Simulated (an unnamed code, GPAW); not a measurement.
# RbZnBr3 (model structure): what the settings do to the optical spectrum, part 2 of 2

How far do the settings move the optical read-outs of RbZnBr3 (model structure)? The structure is a model built here, which may or may not match a known phase. It was built so: All Cs replaced by Rb and Hg replaced by Zn in the Pm-3m structure of CsHgBr3. The cell is first relaxed with the unnamed code.

GPAW 26.7.0; DFT, PBE, plane-wave PAW (GPAW data sets), scalar-relativistic, RPA, optical limit.

So far. Step 3 (Ground state): There are states at the Fermi level within the smearing, so the occupations stay smeared and the carriers get a Drude term. Step 6 (Fewer bands): The most distinct maxima of the Im ε (base run) lie at 5.56, 6.18, 6.76, 7.67 and 8.21 eV, the highest at 7.67 eV.

### 7. Carrier damping, 0.4 eV (continued)

The runs together. The Im ε by photon energy; read off at these points:

| photon energy (eV) | base run | carrier damping, 0.4 eV |
| --- | --- | --- |
| 0.50 | 1.50 | - |
| 1.00 | 0.256 | - |
| 1.50 | 1.67 | 1.67 |
| 2.00 | 1.66 | 1.66 |
| 2.50 | 0.348 | 0.349 |
| 3.00 | 1.42 | 1.42 |
| 3.50 | 1.37 | 1.37 |
| 4.00 | 2.79 | 2.79 |
| 4.50 | 2.49 | 2.49 |
| 5.00 | 2.33 | 2.33 |
| 5.50 | 3.14 | 3.14 |
| 5.56 | 3.24 | 3.24 |
| 6.00 | 2.45 | 2.45 |
| 6.18 | 3.54 | 3.54 |
| 6.50 | 2.31 | 2.31 |
| 6.76 | 3.15 | 3.15 |
| 7.00 | 2.39 | 2.39 |
| 7.50 | 3.44 | 3.44 |
| 7.67 | 3.84 | 3.84 |
| 8.00 | 3.10 | 3.10 |
| 8.21 | 3.38 | 3.38 |
| 8.50 | 2.44 | 2.44 |
| 9.00 | 2.84 | 2.84 |
| 9.50 | 2.12 | 2.12 |
| 10.00 | 1.94 | 1.94 |
| 10.50 | 1.98 | 1.98 |
| 11.00 | 2.31 | 2.31 |
| 11.50 | 2.00 | 2.00 |
| 12.00 | 1.68 | 1.68 |
| 12.50 | 1.27 | 1.27 |
| 13.00 | 1.28 | 1.28 |
| 13.50 | 0.955 | 0.955 |
| 14.00 | 1.02 | 1.02 |
| 14.50 | 0.902 | 0.902 |

### 8. One more variant

In this try the input is made faulty on purpose, to show what that does.

File df.py:

```python
from gpaw.response.df import DielectricFunction

df = DielectricFunction('full.gpw', frequencies={'type': 'nonlinear', 'domega0': 0.03, 'omega2': 8},
                        ecut=80,
                        eta=0.1,
                        nbands=130,
                        rate=0.05,
                        txt='df.txt')
for direction in ['x']:
    df.get_dielectric_function(xc='RPA', direction=direction, filename=f'df_{direction}.csv')
```

Started as:

```sh
> OMP_NUM_THREADS=1 python df.py
```

Numbers of over 12 decimals in the logs are rounded to 6 here.

Log:

```text

--- standard output ---
[traceback left out]
AssertionError: (130, 76)
```

The run ended with an error.

The fault put into the input: more bands than the ground-state file holds.

The cure is to go back to the base run's input.

### 9. ALDA kernel

ALDA on top of RPA lets exchange and correlation respond too.

This step: DFT, PBE, plane-wave PAW (GPAW data sets), scalar-relativistic, linear-response TDDFT with the ALDA kernel, optical limit (GPAW 26.7.0).

File df.py:

```python
from gpaw.response.df import DielectricFunction

df = DielectricFunction('full.gpw', frequencies={'type': 'nonlinear', 'domega0': 0.03, 'omega2': 8},
                        ecut=80,
                        eta=0.1,
                        nbands=70,
                        rate=0.05,
                        txt='df.txt')
for direction in ['x']:
    df.get_dielectric_function(xc='ALDA', direction=direction, filename=f'df_{direction}.csv')
```

Started as:

```sh
> OMP_NUM_THREADS=1 python df.py
```

Log:

```text
Using integrator: PointIntegrator
NonLinearFrequencyDescriptor(from 0.000 to 52.232 eV, 471 points)
Nonperiodic BCs:  [False False False]
Using integrator: PointIntegrator
NonLinearFrequencyDescriptor(from 0.000 to 52.232 eV, 471 points)
Nonperiodic BCs:  [False False False]
Using integrator: PointIntegrator

Calculating chi0 body with:
    Ground state adapter containing:
    Number of spins: 1
    Number of kpoints: 216
    Number of irreducible kpoints: 20
    Number of completely occupied states: 16
    Number of partially occupied states: 22

[...]
Integral kind: spectral function wings

Calculating drude chi0 with:
    Number of frequency points:471
    Plasma frequency decay rate: 0.05 eV

    Ground state adapter containing:
    Number of spins: 1
    Number of kpoints: 216
    Number of irreducible kpoints: 20
    Number of completely occupied states: 16
    Number of partially occupied states: 22

Symmetries of q_c:
    Direct symmetries (Uq -> q): 48
    Indirect symmetries (TUq -> q): 0
In total 48 allowed symmetries.

20 groups of equivalent kpoints. 90.740741% reduction.

Integral kind: intraband
Plasma frequency:
[[0.15-0.j 0.  +0.j 0.  +0.j]
 [0.  -0.j 0.15-0.j 0.  +0.j]
 [0.  +0.j 0.  +0.j 0.15-0.j]]
```

The Im ε has structure finer than the step of the table below, so its rows give means over 0.25 eV, whole bins alone (the curve runs from 0.305 to 15.0 eV). Peaks (eV: height): base run 4.024: 2.91, 5.565: 3.24, 6.177: 3.55, 6.765: 3.16, 7.670: 3.84, 8.208: 3.39, 9.023: 2.87; ALDA kernel 4.024: 3.11, 5.515: 3.49, 6.177: 3.82, 6.765: 3.64, 7.612: 4.34, 8.147: 3.68, 9.023: 3.04.

The runs together. Table of Im ε by photon energy; means over each step:

| photon energy (eV) | base run | ALDA kernel |
| --- | --- | --- |
| 0.50 | 1.49 | 1.52 |
| 0.75 | 0.876 | 0.889 |
| 1.00 | 0.273 | 0.281 |
| 1.25 | 0.514 | 0.539 |
| 1.50 | 1.41 | 1.47 |
| 1.75 | 1.64 | 1.72 |
| 2.00 | 1.74 | 1.82 |
| 2.25 | 1.14 | 1.18 |
| 2.50 | 0.373 | 0.390 |
| 2.75 | 0.563 | 0.605 |
| 3.00 | 1.39 | 1.52 |
| 3.25 | 1.85 | 1.96 |
| 3.50 | 1.35 | 1.43 |
| 3.75 | 1.55 | 1.67 |
| 4.00 | 2.52 | 2.69 |
| 4.25 | 1.87 | 1.98 |
| 4.50 | 2.29 | 2.43 |
| 4.75 | 2.43 | 2.59 |
| 5.00 | 2.34 | 2.46 |
| 5.25 | 2.05 | 2.22 |
| 5.50 | 2.99 | 3.24 |
| 5.75 | 2.58 | 2.82 |
| 6.00 | 2.57 | 2.91 |
| 6.25 | 3.07 | 3.24 |
| 6.50 | 2.38 | 2.75 |
| 6.75 | 2.98 | 3.46 |
| 7.00 | 2.49 | 2.89 |
| 7.25 | 2.78 | 3.37 |
| 7.50 | 3.56 | 4.13 |
| 7.75 | 3.49 | 3.74 |
| 8.00 | 3.13 | 3.41 |
| 8.25 | 3.22 | 3.45 |
| 8.50 | 2.49 | 2.72 |
| 8.75 | 2.44 | 2.68 |
| 9.00 | 2.79 | 2.97 |
| 9.25 | 2.51 | 2.59 |
| 9.50 | 2.18 | 2.29 |
| 9.75 | 2.05 | 2.14 |
| 10.00 | 1.90 | 2.00 |
| 10.25 | 1.80 | 1.92 |
| 10.50 | 1.99 | 2.18 |
| 10.75 | 2.33 | 2.44 |
| 11.00 | 2.36 | 2.50 |
| 11.25 | 2.49 | 2.57 |
| 11.50 | 2.01 | 1.96 |
| 11.75 | 1.60 | 1.58 |
| 12.00 | 1.63 | 1.62 |
| 12.25 | 1.46 | 1.46 |
| 12.50 | 1.30 | 1.29 |
| 12.75 | 1.15 | 1.17 |
| 13.00 | 1.25 | 1.30 |
| 13.25 | 1.13 | 1.14 |
| 13.50 | 0.965 | 1.00 |
| 13.75 | 1.02 | 1.07 |
| 14.00 | 1.02 | 1.01 |
| 14.25 | 0.898 | 0.912 |
| 14.50 | 0.885 | 0.930 |
| 14.75 | 0.791 | 0.862 |

### 10. Results

**Reading.** The carriers' damping of 0.05 eV is typed, not computed; it shapes the response at the lowest energies. In this version of GPAW the matrix elements of the optical limit are incomplete, which can lower ε − 1 by up to a tenth where first-row anions or d states rule, and shift it by more in d metals. GPAW's carrier term has the form −ωp²/(ω + i·rate)², which damps like twice the rate and fails at low energy, so the curves leave the lowest energies out. In the base run the sum runs over mesh points 0.20 Å⁻¹ apart with no interpolation, so peaks are partly noise of the mesh, and the Drude plasma energy, a sum over the Fermi surface, isn't converged.

[Machine, clock and banner lines and Python warnings are left out of the logs.]

[Logs are printed without paths, hosts, clocks, repeated set-up lines and the standing remarks that a program may print on its own settings, such as how far it seeks lower states.]

[Hosts, paths, dates, database ids (printed as entryN), source tags and the programs' standing remarks are cut or masked in the printed files.]
